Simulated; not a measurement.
# Charge state 0 of vanadium_P in Mg2P2O7 (C2/m), part 2 of 2

Aim: the structure, spin and electronic states of vanadium_P in Mg2P2O7 (C2/m) with charge 0. The model is a cell of 88 host atoms with 1 P taken out and 1 V put in.

Plane-wave PAW DFT, PBEsol and r2SCAN; relaxation and single points of a defect supercell.

So far: Set-up; Relaxation, PBEsol.

### Step 3. Single point on the relaxed structure

Level of this step: plane-wave PAW DFT, PBEsol; single point of a neutral defect supercell on the structure relaxed with PBEsol.

The relaxed structure is kept and the sampling changed to a 2×2×2 shifted mesh. This run also reports how far each state near the gap is spread.

The sampling is now a 2×2×2 shifted mesh.

Contents of q0.point/input.yaml:

```yaml
crystal:
  checkpoint: "../q0.relax.run"
  host: checkpoint
basis:
  ecutwfc: 420
  xc_grid: 2
hamiltonian:
  xc: pbesol
kpoints:
  mp_grid: { grid: [2, 2, 2], shift: [0.5, 0.5, 0.5] }
scf:
  occupations: { method: fermi_dirac, width: 0.01 }
  max_iter: 100
output:
  forces: true
  eigenvalues: true
  charged_corrections:
    epsilon: [2.89, 2.75, 2.76]
    static_epsilon: [[10.54, 0.0, -2.36], [0.0, 8.2, 0.0], [-2.36, 0.0, 8.07]]
    defect_position: [0.38945, 0.38945, 0.546907]
  eigenstates: { localisation: true }
  populations: true
  band_densities: [{ bands: [v1, v1] }, { bands: [c1, c1] }]
  write_density: true
  write_potential: true
  volumetric_format: npy
  elf: true
checkpoint:
  read: "../q0.relax.run"
  write: "../q0.point.run"
  compress: false
  write_wavefunctions: false
  write_every: 100000
```

On the command line:

```
$ dft run input.yaml --threads 4 --pin off --max-ram 7536MiB --backend cpu --events-out ev --progress --plain --runs-dir out
```

Numbers of over 12 decimals in the logs are rounded to 6 here.

What it wrote:

```text
[...]
crystal.checkpoint: the structure is that of <dir>, a `relax` run, at its step 11: its result, under pbesol at a charge of 0 e; 88 atoms read, 0 with a starting moment; crystal.structure_sha256 for this input is
[...]
Crystal: 88 atoms, lattice volume = 943.362 Å³
Basis set: ecut = 420 eV, 18437 PW (Γ), exchange–correlation on 144×144×128 points (8 copies of the dense FFT grid, shifted against one another)
Bands: 380, of which v1, the nominal top of the filled ones, is band 292 counted from 1 (291 counted from 0)
Symmetry: 1 space group operations
[...]
k-points: 4 of 8 (time reversal used)
[...]
Stability of the state it starts from, as read at its close in the unpolarized treatment: not read negative (Ritz values of 1 − χ₀K, real part plus size of imaginary part, from 1.0 to 1.1, by its mixing steps under no symmetry)
[...]
iter 1 solved again at ethr=4.36e-7 eV; its pass at ethr=3.10e-3 eV (dr2=2.55e-3 eV) is discarded
[...]
SCF iter   5: F=-76072.193102 eV  HF=-76072.193102 eV  |F-HF|=3.75e-9  |Δ(HF+E_count)|=   8.32e-8  Δρ=1.74e-6  dr2=3.49e-8  ethr=1.71e-11  ⟨swp⟩=14.0  Hψ=10890  notcnv=0
SCF 1 converged in 5 iterations: F = -76072.193102 eV  dr2 = 3.49e-8
[...]
SCF converged after 5 iterations
Free energy (F): -76072.193102 eV
[...]
Internal energy: -76072.193102 eV  (E = F + TS)
E sigma→0 (E₀):  -76072.193102 eV
Fermi energy:    6.868557 eV
[...]
--- Forces (eV/Å), atoms counted from 1 ---
  atom   1  Mg    -0.00069883     0.00542722     0.00069331
  atom   2  Mg     0.00373856    -0.00151118     0.00523214
  [... 7 atoms left out ...]
  atom  10  O     -0.00771610     0.00110113     0.00171043
  [... 3 atoms left out ...]
  atom  14  V      0.00584067     0.00793684     0.00937108
  [... 1 atom left out ...]
  atom  16  O     -0.00133875    -0.00486695     0.00108999
  [... 2 atoms left out ...]
  atom  19  O      0.00147675    -0.00091322    -0.00404894
  [... 2 atoms left out ...]
  atom  22  O     -0.00046659     0.00275407    -0.00000853
  [... 5 atoms left out ...]
  atom  28  O     -0.00359385     0.00313633     0.00160190
  [... 5 atoms left out ...]
  atom  34  Mg    -0.00486752    -0.00580382    -0.00847909
  [... 16 atoms left out ...]
  atom  51  O     -0.00459945    -0.00370167     0.00437884
  [... 18 atoms left out ...]
  atom  70  P     -0.00038884     0.00253490     0.00067051
  [... 15 atoms left out ...]
  atom  86  O      0.00760254    -0.00144293    -0.00095293
  [... 2 atoms left out ...]
  max |Σ_I F_I| component: 7.29e-6 eV/Å
--- Band table (eV) ---
[...]
[... further k-points left out ...]
--- Löwdin populations: 88 sites ---
  site symbol       q [e]
     0     Mg      8.3890
     1     Mg      8.3889
  [... 7 atoms left out ...]
     9      O      6.8271
  [... 3 atoms left out ...]
    13      V     11.6638
  [... 1 atom left out ...]
    15      O      6.8198
  [... 2 atoms left out ...]
    18      O      6.8211
  [... 2 atoms left out ...]
    21      O      6.9499
  [... 5 atoms left out ...]
    27      O      6.9640
  [... 5 atoms left out ...]
    33     Mg      8.3837
  [... 16 atoms left out ...]
    50      O      6.9643
  [... 18 atoms left out ...]
    69      P      2.8549
  [... 15 atoms left out ...]
    85      O      6.7010
  [... 2 atoms left out ...]
  spilling = 0.012635 (of n_electrons = 584.000000)
--- Band densities, each state counted as filled ---
  window                                       electrons  max residual (eV)  cut levels
  bands: [v1, v1]                               2.000000             3.0e-9           0
  bands: [c1, c1]                               2.000000             3.4e-4           0
```

It took 3.3 min on 4 threads of Arm Neoverse V1, shared host; peak memory 5.7 GiB; 13 min of CPU time.

Under PBEsol at a 2×2×2 shifted mesh the largest force component on this structure is 0.02 eV/Å.

From eigenstates.tsv, first k-point; energies on the run's zero. The participation number counts the atoms that a state is spread over, of 88; bands count from 0.

| spin | band | energy (eV) | occupation | participation | largest share on | share |
| --- | --- | --- | --- | --- | --- | --- |
| both | 286 | 5.000 | 2.00 | 33.2 | O77 | 0.07 |
| both | 287 | 5.063 | 2.00 | 18.4 | O10 | 0.13 |
| both | 288 | 5.101 | 2.00 | 23.8 | O82 | 0.09 |
| both | 289 | 5.121 | 2.00 | 21.0 | O73 | 0.12 |
| both | 290 | 5.129 | 2.00 | 27.3 | O39 | 0.09 |
| both | 291 | 5.201 | 2.00 | 17.0 | O39 | 0.11 |
| both | 292 | 8.499 | 0.00 | 2.0 | V14 | 0.69 |
| both | 293 | 8.738 | 0.00 | 2.2 | V14 | 0.66 |
| both | 294 | 10.056 | 0.00 | 2.3 | V14 | 0.65 |
| both | 295 | 10.487 | 0.00 | 2.6 | V14 | 0.60 |
| both | 296 | 10.554 | 0.00 | 2.6 | V14 | 0.60 |

Under PBEsol at the first k-point of a 2×2×2 shifted mesh, the highest filled state is spread over 17 of 88 atoms, and the lowest empty one, 3.30 eV above it, is spread over 2 of 88 atoms.

Löwdin populations of the atoms near the centre, and their excess over far atoms of the same element, which can also hold differences between inequivalent host sites (the log counts sites from 0):

| atom | distance from the centre (Å) | electrons | excess |
| --- | --- | --- | --- |
| V14 | 0.13 | 11.664 | - |
| O86 | 1.63 | 6.701 | -0.239 |
| O10 | 1.68 | 6.827 | -0.113 |
| O16 | 1.74 | 6.820 | -0.120 |
| O19 | 1.74 | 6.821 | -0.119 |
| O22 | 2.58 | 6.950 | 0.010 |
| P70 | 3.20 | 2.855 | 0.007 |
| O28 | 3.28 | 6.964 | 0.024 |

Smooth density of the highest filled band in the ab plane at fractional z = 0.547, through the centre, with atoms of V and O and P within 0.45 Å of it.

Ten steps, logarithmic in the rise over the least value, from '_' (-0.02 × 1e-3 Å⁻³) to '@' (7.84 × 1e-3 Å⁻³), each cell a mean:
```
====::....--++##@@%%++::__........____..--++%%@@@@##==....::
....__..::==**%%@@%%++..______________..--**%%@@%%**::......
::::....::--++**##++--....::::::..__....--==****++--....::::
**==::....::------......--++**++--........::::::..::::==**##
%%++--........______..--**%%%%**--......::::::..__..==##@@@@
##==::..::::::....__..==**####++::....--++**==--....++%%@@@@
==::..::==++----::....--==++==::....--**%%%%**==::::==**##**
..__..--====**++--......::::........==++**%%##==::..--====--
____..::::==++==::..........______..::--++**++::............
________..::::::......____....----::..::--::..........______
......__......::----::..__..==####==..__....::::--::..____..
::--::..____::++****==..__::++%%%%==..__..::==****++--......
--==::....--++##%%##++..::..::====::....::==**%%%%**--......
::::....::--**##%%##==++==::......____..::==##%%%%++::..__..
..____....--==++**++++##**==........__..::--++++==--........
==::..__....::::::::--**++======--..........::......::==++++
**==..____......____::==**####**==............____..++##@@%%
**--....::--====::..::++##%%%%**--....::----....__--**%%@@@@
==::..::==**##**--..::==******==....--++++==::....--**##%%##
::__..::--==**++--....::------__..::--====++==::..::==++==--
..__....::--==--..____........__......::====--......::::::..
::::..__..........______..........____..::::....::..........
++++--..____....::::..__..::----..______....::======::....--
****==..__..--++**++==....::----..______..--**##%%**--..::==
```
Columns run along a (10.5 Å), rows up along b (10.5 Å). Atoms in or near the plane, at fractional coordinates: V at (0.38, 0.38), O at (0.01, 0.01), O at (0.20, 0.20), P at (0.39, 0.89), O at (0.01, 0.49), P at (0.89, 0.39), O at (0.49, 0.01), P at (0.89, 0.89), O at (0.51, 0.51).

Smooth density of the lowest empty band in the ab plane at fractional z = 0.547, through the centre, with atoms of V and O and P within 0.45 Å of it.

Ten steps, logarithmic in the rise over the least value, from '0' (0.0 Å⁻³) to '9' (1.8 Å⁻³), each cell a mean:
```
000000000000000000000000000000
000000000000000000000000000000
000000000000000000000000000000
000000000000000000000000000000
000000000000000000000000000000
000000000000000000000000000000
000000000000000000000000000000
000000000000000000000000000000
000000000000000000000000000000
000000000000001110000000000000
000000000000002210000000000000
000000000001201122100000000000
000000000026620121000000000000
000000000158854100000000000000
000000003799985200000000000000
000000014689742100000000000000
000000001167500000000000000000
000000000133100000000000000000
000000000000000000000000000000
000000000000000000000000000000
000000000000000000000000000000
000000000000000000000000000000
000000000000000000000000000000
000000000000000000000000000000
```
Columns run along a (10.5 Å), rows up along b (10.5 Å). Atoms in or near the plane, at fractional coordinates: V at (0.38, 0.38), O at (0.01, 0.01), O at (0.20, 0.20), P at (0.39, 0.89), O at (0.01, 0.49), P at (0.89, 0.39), O at (0.49, 0.01), P at (0.89, 0.89), O at (0.51, 0.51).

ELF in the ab plane at fractional z = 0.547, through the centre, with atoms of V and O and P within 0.45 Å of it. It is the smooth field of the valence electrons, not physical close to the nuclei.

Values, 13 rows by 16 columns, each cell a mean:
```
0.65 0.38 0.04 0.36 0.69 0.60 0.28 0.66 0.51 0.16 0.02 0.30 0.68 0.66 0.29 0.67
0.21 0.04 0.03 0.24 0.38 0.26 0.12 0.45 0.25 0.04 0.02 0.18 0.35 0.29 0.10 0.41
0.40 0.05 0.10 0.16 0.11 0.23 0.50 0.70 0.39 0.04 0.11 0.21 0.12 0.22 0.51 0.71
0.08 0.16 0.59 0.72 0.34 0.06 0.28 0.32 0.07 0.16 0.60 0.75 0.40 0.06 0.34 0.39
0.09 0.39 0.78 0.66 0.25 0.02 0.02 0.06 0.15 0.35 0.75 0.64 0.24 0.02 0.03 0.03
0.59 0.45 0.31 0.16 0.05 0.06 0.10 0.59 0.72 0.53 0.27 0.14 0.06 0.14 0.06 0.30
0.79 0.69 0.10 0.13 0.41 0.27 0.18 0.66 0.78 0.59 0.07 0.11 0.49 0.59 0.30 0.68
0.44 0.23 0.03 0.32 0.40 0.46 0.66 0.32 0.34 0.14 0.02 0.26 0.54 0.52 0.12 0.46
0.26 0.03 0.03 0.09 0.09 0.53 0.55 0.30 0.21 0.03 0.02 0.06 0.16 0.25 0.32 0.57
0.23 0.07 0.40 0.63 0.36 0.08 0.33 0.53 0.17 0.07 0.35 0.49 0.18 0.14 0.51 0.65
0.05 0.30 0.75 0.75 0.50 0.06 0.15 0.11 0.05 0.36 0.77 0.76 0.35 0.04 0.21 0.16
0.46 0.37 0.51 0.40 0.11 0.02 0.05 0.37 0.46 0.37 0.59 0.38 0.08 0.03 0.02 0.24
0.75 0.67 0.13 0.06 0.23 0.24 0.25 0.77 0.80 0.45 0.10 0.05 0.25 0.35 0.17 0.69
```
Columns run along a (10.5 Å), rows up along b (10.5 Å). Atoms in or near the plane, at fractional coordinates: V at (0.38, 0.38), O at (0.01, 0.01), O at (0.20, 0.20), P at (0.39, 0.89), O at (0.01, 0.49), P at (0.89, 0.39), O at (0.49, 0.01), P at (0.89, 0.89), O at (0.51, 0.51).

### Step 4. Single point, r2SCAN

r2SCAN on the same structure is run to see how far the result rests on the functional, though not on the errors that semilocal functionals share; the sampling changes too, to one point at (¼, ¼, ¼), so differences hold both changes.

The sampling is now one point at (¼, ¼, ¼).

Contents of q0.r2scan/input.yaml:

```yaml
crystal:
  checkpoint: "../q0.relax.run"
  host: checkpoint
basis:
  ecutwfc: 500
  xc_grid: 2
hamiltonian:
  xc: r2scan
kpoints:
  mp_grid: { grid: [1, 1, 1], shift: [0.25, 0.25, 0.25] }
scf:
  occupations: { method: fermi_dirac, width: 0.01 }
  max_iter: 100
output:
  forces: true
  eigenvalues: true
  charged_corrections:
    epsilon: [2.89, 2.75, 2.76]
    static_epsilon: [[10.54, 0.0, -2.36], [0.0, 8.2, 0.0], [-2.36, 0.0, 8.07]]
    defect_position: [0.38945, 0.38945, 0.546907]
checkpoint:
  write: "../q0.r2scan.run"
  compress: false
  write_wavefunctions: false
  write_every: 100000
```

What it wrote:

```text
[...]
Crystal: 88 atoms, lattice volume = 943.362 Å³
Basis set: ecut = 500 eV, 23969 PW (Γ), exchange–correlation on 160×160×144 points (8 copies of the dense FFT grid, shifted against one another)
Bands: 380, of which v1, the nominal top of the filled ones, is band 292 counted from 1 (291 counted from 0)
Symmetry: 1 space group operations
[...]
k-points: 1
[...]
SCF iter   1: F=—  HF=-77063.649752 eV  |F-HF|=—  |Δ(HF+E_count)|=         —  Δρ=1.23e-2  dr2=1.57e0  dr2_τ=7.36e0  ethr=1.77e-3  ⟨swp⟩=7.0  Hψ=1800  notcnv=0  defer=21
[...]
SCF iter   3: F=—  HF=-77065.575789 eV  |F-HF|=—  |Δ(HF+E_count)|=   1.18e-1  Δρ=5.24e-3  dr2=2.27e-1  dr2_τ=1.68e-2  ethr=2.06e-4  ⟨swp⟩=4.0  Hψ=587  notcnv=0  defer=42
[...]
--- Forces (eV/Å), atoms counted from 1 ---
  atom   1  Mg     0.00419431     0.02691944     0.00461427
  atom   2  Mg     0.00913772    -0.02314396     0.00965745
  [... 7 atoms left out ...]
  atom  10  O      0.05823961     0.00166273     0.08415186
  [... 3 atoms left out ...]
  atom  14  V     -0.10450310     0.00578757    -0.00233904
  [... 1 atom left out ...]
  atom  16  O      0.02701765     0.04828980    -0.02978741
  [... 2 atoms left out ...]
  atom  19  O      0.03037632    -0.05328775    -0.03479503
  [... 2 atoms left out ...]
  atom  22  O     -0.23981191     0.00252833    -0.34317876
  [... 5 atoms left out ...]
  atom  28  O     -0.08475840     0.34711262     0.20615051
  [... 5 atoms left out ...]
  atom  34  Mg     0.01055178     0.01409874    -0.00789546
  [... 16 atoms left out ...]
  atom  51  O     -0.08414670    -0.34788902     0.20914631
  [... 18 atoms left out ...]
  atom  70  P     -0.04622894     0.00273269     0.07679233
  [... 15 atoms left out ...]
  atom  86  O      0.38464922    -0.00234377    -0.11019781
  [... 2 atoms left out ...]
  max |Σ_I F_I| component: 2.12e-3 eV/Å
--- Band table (eV) ---
[...]
[key lines of the parts left out:]
SCF converged after 10 iterations
Free energy (F): -77065.548588 eV
Fermi energy:    6.675533 eV
```

Wall time 60 s (4 threads); peak memory 2.7 GiB; 3.8 min of CPU time.

Under r2SCAN at one point at (¼, ¼, ¼) the largest force component on this structure is 0.39 eV/Å, so it isn't at rest in these settings. Filled and empty levels lie 3.67 eV apart, against 3.30 eV under PBEsol at the same k-points.

### Step 5. A twin run

The same structure is run with another model, to see what that does to the forces and levels; the change is named below.

Contents of q0.try0/input.yaml:

```yaml
crystal:
  lattice:
    - [6.46385551, -8.31415728, 0.00417222]
    - [6.46385551, 8.31415728, 0.00417222]
    - [-2.10661701, 0.0, 8.7754908]
  atoms:
    - { symbol: Mg, position: [0.34752935, 0.1564359, 0.24001141] }
    - { symbol: Mg, position: [0.15689457, 0.34747969, 0.23966321] }
[... 7 atom lines left out ...]
    - { symbol: O, position: [0.30293037, 0.30285951, 0.37604726] }
[... 3 atom lines left out ...]
    - { symbol: V, position: [0.38157134, 0.38181159, 0.55363362] }
[... 1 atom line left out ...]
    - { symbol: O, position: [0.46703123, 0.29703851, 0.65634348] }
[... 2 atom lines left out ...]
    - { symbol: O, position: [0.29684117, 0.46694888, 0.65707694] }
[... 2 atom lines left out ...]
    - { symbol: O, position: [0.20119018, 0.20085695, 0.59797419] }
[... 5 atom lines left out ...]
    - { symbol: O, position: [0.19831039, 0.53941518, 0.36067226] }
[... 5 atom lines left out ...]
    - { symbol: Mg, position: [0.35238371, 0.66498207, 0.74492034] }
[... 16 atom lines left out ...]
    - { symbol: O, position: [0.53970034, 0.19793849, 0.36051893] }
[... 18 atom lines left out ...]
    - { symbol: P, position: [0.61431219, 0.61431073, 0.45663412] }
[... 15 atom lines left out ...]
    - { symbol: O, position: [0.5061367, 0.50715972, 0.50821474] }
[... 1 atom line left out ...]
    - { symbol: O, position: [0.69790628, 0.69760372, 0.60821347] }
  host:
    repeats: [2, 2, 2]
    atoms:
      - { symbol: Mg, position: [0.68826762, 0.31173238, 0.5] }
      - { symbol: Mg, position: [0.31173238, 0.68826762, 0.5] }
      # ... 9 more atoms of the perfect host
basis:
  ecutwfc: "450 eV"
  xc_grid: 2
hamiltonian:
  xc: pbesol
  hubbard: { sites: [{ species: V, l: d, u_eff: 5.0 }], double_counting: fll }
kpoints:
  mp_grid: { grid: [1, 1, 1], shift: [0.25, 0.25, 0.25] }
scf:
  occupations: { method: fixed }
  max_iter: 100
output:
  forces: true
  eigenvalues: true
  charged_corrections:
    epsilon: [2.89, 2.75, 2.76]
    static_epsilon: [[10.54, 0.0, -2.36], [0.0, 8.2, 0.0], [-2.36, 0.0, 8.07]]
    defect_position: [0.38945, 0.38945, 0.546907]
```

What it wrote:

```text
[...]
Mg: projections on atomic orbitals take those of the free atom [He] 2s2 2p6 3s2, of charge +0.00 (hamiltonian.pseudopotentials.projection_atoms); the dataset's partial waves leave at most 2.0e-8 of an orbital's norm unspanned inside its sphere
P: projections on atomic orbitals take those of the free atom [Ne] 3s2 3p3, of charge +0.00 (hamiltonian.pseudopotentials.projection_atoms); the dataset's partial waves leave at most 1.0e-7 of an orbital's norm unspanned inside its sphere
O: projections on atomic orbitals take those of the free atom [He] 2s2 2p4, of charge +0.00 (hamiltonian.pseudopotentials.projection_atoms); the dataset's partial waves leave at most 1.9e-8 of an orbital's norm unspanned inside its sphere
V: projections on atomic orbitals take those of the free atom [Ne] 3s2 3p6 3d3 4s2, of charge +0.00 (hamiltonian.pseudopotentials.projection_atoms); the dataset's partial waves leave at most 5.8e-7 of an orbital's norm unspanned inside its sphere
[...]
Crystal: 88 atoms, lattice volume = 943.362 Å³
Basis set: ecut = 450 eV, 20505 PW (Γ), exchange–correlation on 150×150×128 points (8 copies of the dense FFT grid, shifted against one another)
Bands: 380, of which v1, the nominal top of the filled ones, is band 292 counted from 1 (291 counted from 0)
Symmetry: 1 space group operations
[...]
k-points: 1
[...]
SCF iter   1: F=—  HF=-76100.393759 eV  |F-HF|=—  |Δ(HF+E_count)|=         —  Δρ=1.06e-1  dr2=1.10e2  ethr=3.10e-3  ⟨swp⟩=5.0  Hψ=1370  notcnv=0  defer=86
[...]
SCF iter  13: F=-76067.016909 eV  HF=-76067.016909 eV  |F-HF|=2.82e-8  |Δ(HF+E_count)|=   2.41e-7  Δρ=3.59e-6  dr2=9.62e-8  ethr=1.71e-11  ⟨swp⟩=18.0  Hψ=2841  notcnv=0
SCF 1 converged in 13 iterations: F = -76067.016909 eV  dr2 = 9.62e-8
[...]
SCF converged after 13 iterations
Free energy (F): -76067.016909 eV
[...]
Internal energy: -76067.016909 eV  (E = F + TS)
E sigma→0 (E₀):  -76067.016909 eV
Fermi energy:    5.209206 eV
[...]
--- Forces (eV/Å), atoms counted from 1 ---
  atom   1  Mg     0.00050459     0.01825903    -0.00599622
  atom   2  Mg     0.00497525    -0.01443965    -0.00158111
  [... 7 atoms left out ...]
  atom  10  O     -0.05235084     0.00106398    -0.15808945
  [... 3 atoms left out ...]
  atom  14  V     -0.18383992     0.00727123    -0.00021648
  [... 1 atom left out ...]
  atom  16  O      0.00478600    -0.16392923     0.12291049
  [... 2 atoms left out ...]
  atom  19  O      0.00886225     0.15643670     0.11694099
  [... 2 atoms left out ...]
  atom  22  O      0.02059814     0.00293918     0.00616720
  [... 5 atoms left out ...]
  atom  28  O     -0.00298250    -0.00707294     0.00393449
  [... 5 atoms left out ...]
  atom  34  Mg    -0.01751057    -0.01089492    -0.01087313
  [... 16 atoms left out ...]
  atom  51  O     -0.00390535     0.00639794     0.00659658
  [... 18 atoms left out ...]
  atom  70  P     -0.09428827     0.00282160     0.03167357
  [... 15 atoms left out ...]
  atom  86  O      0.26500342     0.00043496    -0.06617747
  [... 2 atoms left out ...]
  max |Σ_I F_I| component: 1.03e-4 eV/Å
--- Band table (eV) ---
[...]
Occupation matrices written to <dir>
```

Elapsed: 49 s, on 4 threads; peak memory 2.3 GiB.

The change under test: basis.ecutwfc = "450 eV" (was 420) and hamiltonian.hubbard. Keys that steer the run, such as step limits, occupations and the start, can differ too, as the input shows.

With another functional, other potentials or another cell content the total energies don't compare. The largest force component is 0.265 eV/Å, against 0.016 at the end of the first run.

### Step 6. Outcome

| Quantity | Value |
| --- | --- |
| charge | 0 |
| total moment | none, the run has no spin polarisation |
| energy gained in the first finished relaxation of this state as set up | 5.04 eV, from the randomly displaced start |
| largest displacement from the ideal sites (PBEsol) | 0.50 Å |
| neighbours of V14 (PBEsol) | O 1.69, O 1.69, O 1.69, O 1.76, O 2.46, Mg 3.23, Mg 3.23 Å |
| move of V14 off its site | 0.13 Å |
| highest filled state at the first k-point | spread over 17 of 88 atoms |
| lowest empty state at the first k-point | 3.30 eV above it, spread over 2 of 88 atoms |

At charge 0 the cell relaxes by 5.04 eV from its start (a figure that depends in part on that start) in its first finished relaxation; after the last one (PBEsol) atoms stand up to 0.50 Å from the ideal sites; at the first k-point the highest filled state is spread over 17 of 88 atoms and the lowest empty one lies 3.30 eV above it. The energy fell by 5.042 eV from the randomly displaced start; against the sites as typed, O31 ends farthest off, by 0.50 Å, once the mean shift is taken out. Keep in mind: PBEsol makes the gap too small and tends to spread out bound carriers.

[Logs are printed without paths, hosts, clocks, repeated set-up lines and the standing remarks that a program may print on its own settings, such as how far it seeks lower states.]

[Hosts, paths, dates, database ids (printed as entryN), source tags and the programs' standing remarks are cut or masked in the printed files.]

[A defect's name tells the site on which it was built; relaxed atoms can leave that site.]

[For some hosts the program warned that the k-mesh of the response run may be too coarse for force constants and the static dielectric constant; such warnings are not shown here.]
